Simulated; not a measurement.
# Deformation potentials of B2O3 (P3_121) by GW, part 2 of 5

Wanted: gap changes of B2O3 (P3_121) under several strains (per length; ions relaxed at each).

A semilocal functional, HSE06 and G0W0, plane waves, PAW. Known limits of the many-body steps: not at the basis limit; coarse k mesh.

So far. Step 3 (Unstrained: LDA): The gap is indirect, with the least direct gap 0.25 eV higher. Step 4 (Unstrained: G0W0): The gap on the mesh goes from 6.30 eV to 9.34 eV, a correction of +3.04 eV. Between the two edge states, bare exchange in place of the xc potential would open the gap by 11.79 eV, and correlation takes back 8.75 eV.

## 5. Unstrained: HSE06

HSE06 mixes in a quarter of exact exchange at short range. Exchange couples all pairs of k points, which makes a full band path dear, so levels are read on the mesh and at chosen points.

This step: DFT, HSE06, plane waves, PAW; PAW set soft_1.

File input.yaml:

```yaml
crystal:
  lattice:
    - [4.3358, 0.0, 0.0]
    - [-2.1679, 3.7549129457, 0.0]
    - [0.0, 0.0, 8.3397]
  atoms:
    - { symbol: B, position: [0.3986134787, 0.2321249354, 0.225131087] }
    - { symbol: B, position: [0.7678750646, 0.1664885432, 0.5584644203] }
    - { symbol: B, position: [0.8335114568, 0.6013865213, 0.8917977537] }
    - { symbol: B, position: [0.2321249354, 0.3986134787, 0.774868913] }
    - { symbol: B, position: [0.1664885432, 0.7678750646, 0.4415355797] }
    - { symbol: B, position: [0.6013865213, 0.8335114568, 0.1082022463] }
    - { symbol: O, position: [0.595777164, 0.1448533967, 0.1268804356] }
    - { symbol: O, position: [0.8551466033, 0.4509237674, 0.460213769] }
    - { symbol: O, position: [0.5490762326, 0.404222836, 0.7935471023] }
    - { symbol: O, position: [0.1448533967, 0.595777164, 0.8731195644] }
    - { symbol: O, position: [0.4509237674, 0.8551466033, 0.539786231] }
    - { symbol: O, position: [0.404222836, 0.5490762326, 0.2064528977] }
    - { symbol: O, position: [0.161301255, 0.0, 0.3333333333] }
    - { symbol: O, position: [0.0, 0.161301255, 0.6666666667] }
    - { symbol: O, position: [0.838698745, 0.838698745, 0.0] }
kpoints:
  mp_grid: { grid: [6, 6, 2] }
  band_path:
    path:
      - [0.0, 0.0, 0.0]
      - [0.5, 0.0, 0.0]
      - [0.33333333, 0.33333333, 0.0]
      - [0.0, 0.0, 0.5]
      - [0.5, 0.0, 0.5]
      - [0.33333333, 0.33333333, 0.5]
      - [0.233333331, 0.233333331, 0.5]
      - [0.0, 0.0, 0.45]
    npoints: 1
hamiltonian:
  xc: hse06
  pseudopotentials: { kind: paw, paw: { folder: soft_1 } }
scf:
  occupations: { method: fixed }
  n_extra_bands: 9
output:
  eigenvalues: true
```

The run is started by

```sh
$ dft run input.yaml --threads 2 --pin off --max-ram 92160MiB --backend cuda --events-out ev --progress --plain --runs-dir out --devices 1 --max-vram 13GiB
```

Numbers of over 12 decimals in the logs are rounded to 6 here.

Log:

```text
[...]
GPUs: using 1 of 1 available (devices: 1).
[...]
davidson cushion auto → on  (no smearing: the cushion is to keep the highest requested band from converging to the state above it; pin scf.eigensolver.cushion to override)
[...]
GPU FFT provider: cuFFT
GPU libraries: cuBLAS 13.8.2, cuFFT 12.4.0, cuSOLVER 12.3.4
Crystal: 15 atoms, lattice volume = 135.775 Å³
Basis set: ecut = 420 eV, 2685 PW (Γ)
Bands: 45, of which v1, the nominal top of the filled ones, is band 36 counted from 1 (35 counted from 0)
Symmetry: 6 space group operations
[...]
k-points: 14 of 72 (time reversal used)
[...]
GPU buffer pool allocated for 54000 grid points (all kernels)
[...]
SCF iter   1: F=—  HF=-6061.528264 eV  |F-HF|=—  |Δ(HF+E_count)|=         —  Δρ=1.37e-1  dr2=2.06e1  ethr=1.00e-1  ⟨swp⟩=4.0  Hψ=2273  notcnv=0
[...]
hybrid outer 2: dexx = +8.785e-7 eV, tail = 8.52e-8 eV, Δε = 1.63e-3 eV (about 7.39e-5 eV left of the loop's levels)
[...]
hybrid SCF converged: 2 outer / 10 inner (+6 warm-up), last move |dexx| = 8.79e-7 eV, tail = 8.52e-8 eV
Stability not checked: this state was not tested for a lower state beside it, because the functional holds exact exchange (a hybrid, or Hartree-Fock), whose exchange loop this test does not read (fock_operator; see scf.lower_state_search)
Free energy (F): -6055.352756 eV
Frozen-core exchange: fock
[...]
Internal energy: -6055.352756 eV  (E = F + TS)
E sigma→0 (E₀):  -6055.352756 eV
Fermi energy:    1.315224 eV
[...]
--- Band table (eV; the first three rows and the last of 14) ---
  k-point 0: bands = [... 32 lower, 0.7723, 0.7723, 1.0208, 1.0740, 9.9287, 10.1682, 10.1682, 10.8118, ... 5 higher]
  k-point 1: bands = [... 32 lower, 0.8378, 0.8378, 1.0577, 1.0577, 9.8170, 9.8170, 10.6459, 11.7944, ... 5 higher]
  k-point 2: bands = [... 32 lower, 0.7068, 0.7628, 1.0926, 1.1476, 10.0368, 10.3821, 10.5264, 11.3054, ... 5 higher]
  k-point 13: bands = [... 32 lower, 0.9275, 1.0132, 1.2383, 1.2383, 10.6222, 11.6250, 11.6250, 12.8613, ... 5 higher]
```

Run time: 63 s. Hardware: 1 × NVIDIA H100 80GB HBM3 (shared by 6 runs) with 2 threads of AMD EPYC 7R13 (Zen 3), shared host; peak memory 1.7 GiB; 80 s of CPU time.

This step gave:

| Quantity | Value |
| --- | --- |
| gap | 8.493 eV |
| valence top at | k = (0.233, 0.233, 0.500) |
| conduction bottom at | A |
| least direct gap | 8.759 eV |
| exact-exchange fraction | 0.25 |

The gap stands +2.20 eV against LDA.

## 6. Hydrostatic -1.0 %: relaxing the ions

This step: DFT, LDA, plane waves, PAW; PAW set soft_1.

The cell differs from the one that the last finished run ended in (a 4.336 → 4.292 Å, b 4.336 → 4.292 Å, c 8.340 → 8.256 Å).

Changes to input.yaml since step 5:

```diff
@@ -2,5 +2,5 @@
   lattice:
-    - [4.3358, 0.0, 0.0]
-    - [-2.1679, 3.7549129457, 0.0]
-    - [0.0, 0.0, 8.3397]
+    - [4.292442, 0.0, 0.0]
+    - [-2.146221, 3.7173638163, 0.0]
+    - [0.0, 0.0, 8.256303]
   atoms:
@@ -22,21 +22,14 @@
 kpoints:
-  mp_grid: { grid: [6, 6, 2] }
-  band_path:
-    path:
-      - [0.0, 0.0, 0.0]
-      - [0.5, 0.0, 0.0]
-      - [0.33333333, 0.33333333, 0.0]
-      - [0.0, 0.0, 0.5]
-      - [0.5, 0.0, 0.5]
-      - [0.33333333, 0.33333333, 0.5]
-      - [0.233333331, 0.233333331, 0.5]
-      - [0.0, 0.0, 0.45]
-    npoints: 1
+  mp_grid: { grid: [6, 6, 4] }
 hamiltonian:
-  xc: hse06
-  pseudopotentials: { kind: paw, paw: { folder: soft_1 } }
+  xc: lda
+  pseudopotentials: { kind: paw, paw: { folder: soft_1 }, xc_functional: pbe }
 scf:
-  occupations: { method: fixed }
-  n_extra_bands: 9
+  occupations: { method: fermi_dirac, width: 0.02 }
+relax:
+  f_tol: 0.01
 output:
-  eigenvalues: true
+  write_density: true
+  write_potential: true
+  elf: true
+  volumetric_format: npy
```

Log:

```text
GPUs: using 1 of 1 available (devices: 1).
[...]
GPU FFT provider: cuFFT
GPU libraries: cuBLAS 13.8.2, cuFFT 12.4.0, cuSOLVER 12.3.4
Crystal: 15 atoms, lattice volume = 131.742 Å³
Basis set: ecut = 420 eV, 2589 PW (Γ)
Bands: 51, of which v1, the nominal top of the filled ones, is band 36 counted from 1 (35 counted from 0)
Symmetry: 6 space group operations
[...]
k-points: 24 of 144 (time reversal used)
[...]
- { symbol: O, position: [0.844296, 0.443560, 0.459098] }
    - { symbol: O, position: [0.556440, 0.400736, 0.792431] }
    - { symbol: O, position: [0.155704, 0.599264, 0.874236] }
    - { symbol: O, position: [0.443560, 0.844296, 0.540902] }
    - { symbol: O, position: [0.400736, 0.556440, 0.207569] }
    - { symbol: O, position: [0.155218, -1.633289735946662e-19, 0.333333] }
    - { symbol: O, position: [0.0, 0.155218, 0.666667] }
    - { symbol: O, position: [0.844782, 0.844782, 1.3528186655802082e-19] }
[key lines of the parts left out:]
SCF converged after 2 iterations
Free energy (F): -5909.959055 eV
Fermi energy:    5.884132 eV
```

Run time: 11 s. Hardware: 1 × NVIDIA H100 80GB HBM3 (shared by 6 runs) with 2 threads; peak memory 0.97 GiB; 6.4 s of CPU time.

The steps of the relaxation:

| step | energy less that of the first step (eV) | largest force component (eV/Å) |
| --- | --- | --- |
| 1 | 0.0000 | 0.4206 |
| 2 | -0.0509 | 0.2094 |
| 3 | -0.0645 | 0.0614 |
| 4 | -0.0655 | 0.0387 |
| 5 | -0.0658 | 0.0061 |
| 6 | -0.0658 | 0.0061 |

Forces are held to the 6 operations that the run works with; a distortion that breaks them can't arise in this run.

The atoms that moved most (Å):

| atom | dx | dy | dz | length |
| --- | --- | --- | --- | --- |
| O12 | -0.031 | 0.027 | 0.009 | 0.042 |
| O8 | -0.031 | -0.027 | -0.009 | 0.042 |
| O7 | -0.008 | 0.040 | -0.009 | 0.042 |
| O9 | 0.039 | -0.013 | -0.009 | 0.042 |
| O10 | 0.039 | 0.013 | 0.009 | 0.042 |
| O11 | -0.008 | -0.040 | 0.009 | 0.042 |
| B5 | -0.018 | -0.021 | -0.007 | 0.029 |
| B1 | -0.018 | 0.021 | 0.007 | 0.029 |

## 7. Hydrostatic -1.0 %: LDA

File input.yaml:

```yaml
crystal:
  lattice:
    - [4.292442, 0.0, 0.0]
    - [-2.146221, 3.7173638163, 0.0]
    - [0.0, 0.0, 8.256303]
  atoms:
    - { symbol: B, position: [0.3972578021, 0.2378997705, 0.2259965865] }
    - { symbol: B, position: [0.7621002295, 0.1593580316, 0.5593299198] }
    - { symbol: B, position: [0.8406419684, 0.6027421979, 0.8926632532] }
    - { symbol: B, position: [0.2378997705, 0.3972578021, 0.7740034135] }
    - { symbol: B, position: [0.1593580316, 0.7621002295, 0.4406700802] }
    - { symbol: B, position: [0.6027421979, 0.8406419684, 0.1073367468] }
    - { symbol: O, position: [0.5992641022, 0.1557044988, 0.1257642268] }
    - { symbol: O, position: [0.8442955012, 0.4435596034, 0.4590975601] }
    - { symbol: O, position: [0.5564403966, 0.4007358978, 0.7924308935] }
    - { symbol: O, position: [0.1557044988, 0.5992641022, 0.8742357732] }
    - { symbol: O, position: [0.4435596034, 0.8442955012, 0.5409024399] }
    - { symbol: O, position: [0.4007358978, 0.5564403966, 0.2075691065] }
    - { symbol: O, position: [0.155218384, 0.0, 0.3333333333] }
    - { symbol: O, position: [0.0, 0.155218384, 0.6666666667] }
    - { symbol: O, position: [0.844781616, 0.844781616, 0.0] }
kpoints:
  mp_grid: { grid: [6, 6, 4] }
  band_path:
    path:
      - [0.0, 0.0, 0.0]
      - [0.5, 0.0, 0.0]
      - [0.33333333, 0.33333333, 0.0]
      - [0.0, 0.0, 0.5]
      - [0.5, 0.0, 0.5]
      - [0.33333333, 0.33333333, 0.5]
      - [0.233333331, 0.233333331, 0.5]
      - [0.0, 0.0, 0.45]
    npoints: 1
hamiltonian:
  xc: lda
  pseudopotentials: { kind: paw, paw: { folder: soft_1 }, xc_functional: pbe }
scf:
  occupations: { method: fermi_dirac, width: 0.02 }
  n_extra_bands: 9
output:
  eigenvalues: true
  forces: true
  stress: true
```

Log:

```text
[...]
GPUs: using 1 of 1 available (devices: 1).
[...]
GPU FFT provider: cuFFT
GPU libraries: cuBLAS 13.8.2, cuFFT 12.4.0, cuSOLVER 12.3.4
Crystal: 15 atoms, lattice volume = 131.742 Å³
Basis set: ecut = 420 eV, 2589 PW (Γ)
Bands: 45, of which v1, the nominal top of the filled ones, is band 36 counted from 1 (35 counted from 0)
Symmetry: 6 space group operations
[...]
k-point 0: bands = [... 32 lower, 2.1494, 2.1494, 2.3921, 2.4034, 9.1988, 9.3665, 9.3665, 10.2170, ... 5 higher]
  k-point 1: bands = [... 32 lower, 2.0783, 2.3123, 2.3271, 2.3818, 9.0910, 9.1302, 9.7088, 10.4838, ... 5 higher]
  k-point 2: bands = [... 32 lower, 2.1440, 2.1440, 2.3982, 2.3982, 9.0304, 9.0304, 9.8682, 11.1859, ... 5 higher]
  k-point 23: bands = [... 32 lower, 2.2690, 2.3446, 2.6127, 2.6127, 9.7651, 10.7342, 10.7342, 11.9088, ... 5 higher]
[key lines of the parts left out:]
SCF converged after 9 iterations
Free energy (F): -5909.959055 eV
Fermi energy:    5.884142 eV
P = ⅓ Tr σ = -0.8385 GPa (-8.385 kbar)
```

Wall time 6.8 s (1 × NVIDIA H100 80GB HBM3 (shared by 6 runs) with 2 threads); peak memory 0.92 GiB; 3.8 s of CPU time.

This step gave:

- pressure: -0.8385 GPa
- gap: 6.336 eV
- valence top at: k = (0.233, 0.233, 0.500)
- conduction bottom at: k = (0.000, 0.000, 0.450)
- least direct gap: 6.628 eV

The gap is indirect, with the least direct gap 0.29 eV higher.

## 8. Hydrostatic -1.0 %: G0W0

This step: G0W0 on LDA, plane waves, PAW; PAW set soft_1.

Changes to input.yaml since step 7:

```diff
@@ -22,14 +22,3 @@
 kpoints:
-  mp_grid: { grid: [6, 6, 4] }
-  band_path:
-    path:
-      - [0.0, 0.0, 0.0]
-      - [0.5, 0.0, 0.0]
-      - [0.33333333, 0.33333333, 0.0]
-      - [0.0, 0.0, 0.5]
-      - [0.5, 0.0, 0.5]
-      - [0.33333333, 0.33333333, 0.5]
-      - [0.233333331, 0.233333331, 0.5]
-      - [0.0, 0.0, 0.45]
-    npoints: 1
+  mp_grid: { grid: [6, 6, 2] }
 hamiltonian:
@@ -38,7 +27,8 @@
 scf:
-  occupations: { method: fermi_dirac, width: 0.02 }
-  n_extra_bands: 9
-output:
-  eigenvalues: true
-  forces: true
-  stress: true
+  occupations: { method: fixed }
+gw:
+  n_empty_bands: 510
+  ecut_chi: 140
+  qp_bands: [v4, c4]
+  qp_kpoints: band_edges
+  screening: { model: contour_deformation }
```

Log:

```text
GPUs: using 1 of 1 available (devices: 1).
[...]
GPU FFT provider: cuFFT
GPU libraries: cuBLAS 13.8.2, cuFFT 12.4.0, cuSOLVER 12.3.4
Crystal: 15 atoms, lattice volume = 131.742 Å³
Basis set: ecut = 420 eV, 2589 PW (Γ)
Bands: 51, of which v1, the nominal top of the filled ones, is band 36 counted from 1 (35 counted from 0)
Symmetry: 6 space group operations
[...]
k-points: 14 of 72 (time reversal used)
[...]
0    40     10.2170    -7.8847    -4.0307   -13.2253  0.8520    11.5376    11.5269  root
[...]
13    37      9.7651    -7.8687    -4.5078   -14.1211  0.8302    11.5336    11.5097  root
    13    38     10.7342    -8.1935    -4.8271   -14.8859  0.8207    12.6315    12.5994  root
    13    39     10.7342    -8.1935    -4.8271   -14.8859  0.8207    12.6315    12.5994  root
    13    40     11.9088    -9.0049    -4.8809   -15.8168  0.8126    13.8794    13.8397  root
[key lines of the parts left out:]
SCF converged after 9 iterations
Free energy (F): -5909.959213 eV
Fermi energy:    2.685581 eV
```

Wall time 37 s (1 × NVIDIA H100 80GB HBM3 (shared by 6 runs) with 2 threads); peak memory 2 GiB; 46 s of CPU time.

This step gave:

```yaml
bands_summed: 546
rpa_eps_infinity_on_this_mesh_eigenvalues: 2.823, 2.865, 2.865
plane_waves_in_the_screening_matrix: 477
g0w0_gap_on_the_mesh: 9.354 eV
k_of_the_valence_top: 0.1667, 0.3333, -0.5
k_of_the_conduction_bottom: 0, 0, -0.5
starting_gap_on_the_mesh: 6.345 eV
least_direct_g0w0_gap_on_the_computed_points: 9.684 eV
```

The gap on the mesh goes from 6.34 eV to 9.35 eV, a correction of +3.01 eV. Between the two edge states, bare exchange in place of the xc potential would open the gap by 11.79 eV, and correlation takes back 8.79 eV.

## 9. Hydrostatic -1.0 %: HSE06

This step: DFT, HSE06, plane waves, PAW; PAW set soft_1.

Changes to input.yaml since step 8:

```diff
@@ -23,12 +23,20 @@
   mp_grid: { grid: [6, 6, 2] }
+  band_path:
+    path:
+      - [0.0, 0.0, 0.0]
+      - [0.5, 0.0, 0.0]
+      - [0.33333333, 0.33333333, 0.0]
+      - [0.0, 0.0, 0.5]
+      - [0.5, 0.0, 0.5]
+      - [0.33333333, 0.33333333, 0.5]
+      - [0.233333331, 0.233333331, 0.5]
+      - [0.0, 0.0, 0.45]
+    npoints: 1
 hamiltonian:
-  xc: lda
-  pseudopotentials: { kind: paw, paw: { folder: soft_1 }, xc_functional: pbe }
+  xc: hse06
+  pseudopotentials: { kind: paw, paw: { folder: soft_1 } }
 scf:
   occupations: { method: fixed }
-gw:
-  n_empty_bands: 510
-  ecut_chi: 140
-  qp_bands: [v4, c4]
-  qp_kpoints: band_edges
-  screening: { model: contour_deformation }
+  n_extra_bands: 9
+output:
+  eigenvalues: true
```

Log:

```text
[...]
GPUs: using 1 of 1 available (devices: 1).
[...]
GPU FFT provider: cuFFT
GPU libraries: cuBLAS 13.8.2, cuFFT 12.4.0, cuSOLVER 12.3.4
Crystal: 15 atoms, lattice volume = 131.742 Å³
Basis set: ecut = 420 eV, 2589 PW (Γ)
Bands: 45, of which v1, the nominal top of the filled ones, is band 36 counted from 1 (35 counted from 0)
Symmetry: 6 space group operations
[...]
k-points: 14 of 72 (time reversal used)
[...]
Fermi energy:    1.646101 eV
[...]
--- Band table (eV; the first three rows and the last of 14) ---
  k-point 0: bands = [... 32 lower, 1.0634, 1.0634, 1.3713, 1.4419, 10.3366, 10.5623, 10.5623, 11.3272, ... 5 higher]
  k-point 1: bands = [... 32 lower, 1.1525, 1.1525, 1.3547, 1.3547, 10.1917, 10.1917, 11.0890, 12.3415, ... 5 higher]
  k-point 2: bands = [... 32 lower, 1.0099, 1.0216, 1.4365, 1.5020, 10.4442, 10.7827, 10.9211, 11.8311, ... 5 higher]
  k-point 13: bands = [... 32 lower, 1.2374, 1.3155, 1.5622, 1.5622, 10.9867, 12.0343, 12.0343, 13.2647, ... 5 higher]
[key lines of the parts left out:]
Free energy (F): -6055.286076 eV
```

Elapsed: 58 s, on 1 × NVIDIA H100 80GB HBM3 (shared by 6 runs) with 2 threads; peak memory 1.7 GiB; 73 s of CPU time.

This step gave:

| Quantity | Value |
| --- | --- |
| gap | 8.539 eV |
| valence top at | k = (0.233, 0.233, 0.500) |
| conduction bottom at | k = (0.000, 0.000, 0.450) |
| least direct gap | 8.827 eV |

The gap stands +2.20 eV against LDA.

## 10. Hydrostatic +4.0 %: relaxing the ions

This step: DFT, LDA, plane waves, PAW; PAW set soft_1.

The cell differs from the one that the last finished run ended in (a 4.292 → 4.509 Å, b 4.292 → 4.509 Å, c 8.256 → 8.673 Å).

File input.yaml:

```yaml
crystal:
  lattice:
    - [4.509232, 0.0, 0.0]
    - [-2.254616, 3.9051094635, 0.0]
    - [0.0, 0.0, 8.673288]
  atoms:
    - { symbol: B, position: [0.3986134787, 0.2321249354, 0.225131087] }
    - { symbol: B, position: [0.7678750646, 0.1664885432, 0.5584644203] }
    - { symbol: B, position: [0.8335114568, 0.6013865213, 0.8917977537] }
    - { symbol: B, position: [0.2321249354, 0.3986134787, 0.774868913] }
    - { symbol: B, position: [0.1664885432, 0.7678750646, 0.4415355797] }
    - { symbol: B, position: [0.6013865213, 0.8335114568, 0.1082022463] }
    - { symbol: O, position: [0.595777164, 0.1448533967, 0.1268804356] }
    - { symbol: O, position: [0.8551466033, 0.4509237674, 0.460213769] }
    - { symbol: O, position: [0.5490762326, 0.404222836, 0.7935471023] }
    - { symbol: O, position: [0.1448533967, 0.595777164, 0.8731195644] }
    - { symbol: O, position: [0.4509237674, 0.8551466033, 0.539786231] }
    - { symbol: O, position: [0.404222836, 0.5490762326, 0.2064528977] }
    - { symbol: O, position: [0.161301255, 0.0, 0.3333333333] }
    - { symbol: O, position: [0.0, 0.161301255, 0.6666666667] }
    - { symbol: O, position: [0.838698745, 0.838698745, 0.0] }
kpoints:
  mp_grid: { grid: [6, 6, 2] }
hamiltonian:
  xc: lda
  pseudopotentials: { kind: paw, paw: { folder: soft_1 }, xc_functional: pbe }
scf:
  occupations: { method: fermi_dirac, width: 0.02 }
relax:
  f_tol: 0.01
```

Log:

```text
GPUs: using 1 of 1 available (devices: 1).
[...]
GPU FFT provider: cuFFT
GPU libraries: cuBLAS 13.8.2, cuFFT 12.4.0, cuSOLVER 12.3.4
Crystal: 15 atoms, lattice volume = 152.728 Å³
Basis set: ecut = 420 eV, 2999 PW (Γ)
Bands: 51, of which v1, the nominal top of the filled ones, is band 36 counted from 1 (35 counted from 0)
Symmetry: 6 space group operations
[...]
k-points: 14 of 72 (time reversal used)
[...]
- { symbol: O, position: [0.900568, 0.481700, 0.464980] }
    - { symbol: O, position: [0.518300, 0.418868, 0.798313] }
    - { symbol: O, position: [0.099432, 0.581132, 0.868354] }
    - { symbol: O, position: [0.481700, 0.900568, 0.535020] }
    - { symbol: O, position: [0.418868, 0.518300, 0.201687] }
    - { symbol: O, position: [0.184942, 2.3506584077709503e-19, 0.333333] }
    - { symbol: O, position: [2.7755575615628914e-17, 0.184942, 0.666667] }
    - { symbol: O, position: [0.815058, 0.815058, -7.372798824710012e-19] }
[key lines of the parts left out:]
SCF converged after 5 iterations
Free energy (F): -5909.410043 eV
Fermi energy:    4.300133 eV
```

The job ended after 6 s (1 × NVIDIA H100 80GB HBM3 (shared by 6 runs) with 2 threads; peak memory 0.98 GiB).

Step by step:

| step | energy less that of the first step (eV) | largest force component (eV/Å) |
| --- | --- | --- |
| 1 | 0.0000 | 1.3828 |
| 2 | -0.7232 | 0.8365 |
| 3 | -0.9156 | 0.2339 |
| 4 | -0.9384 | 0.1318 |
| 5 | -0.9446 | 0.0228 |
| 6 | -0.9446 | 0.0041 |

Forces are held to the 6 operations that the run works with; a distortion that breaks them can't arise in this run.

The atoms that moved most (Å):

| atom | dx | dy | dz | length |
| --- | --- | --- | --- | --- |
| O8 | 0.135 | 0.120 | 0.041 | 0.186 |
| O11 | 0.036 | 0.177 | -0.041 | 0.186 |
| O7 | 0.036 | -0.177 | 0.041 | 0.186 |
| O10 | -0.172 | -0.057 | -0.041 | 0.186 |
| O12 | 0.135 | -0.120 | -0.041 | 0.186 |
| O9 | -0.172 | 0.057 | 0.041 | 0.186 |
| B3 | -0.123 | -0.025 | -0.024 | 0.128 |
| B5 | 0.083 | 0.094 | 0.024 | 0.128 |

(Part 2 of 5 ends here.)

[Paths, hosts, dates, memory and timing lines, banners, echoed tables and standing remarks are left out of the program output.]

[Logs are printed without paths, hosts, clocks, repeated set-up lines and the standing remarks that a program may print on its own settings, such as how far it seeks lower states.]

[Runs of the session that timed out or met a known fault of the program may be left out.]

[Cells called generated may have been cut or substituted from an entry of the Crystallography Open Database or the Materials Project.]

[Hosts, paths, dates, database ids (printed as entryN), source tags and the programs' standing remarks are cut or masked in the printed files.]
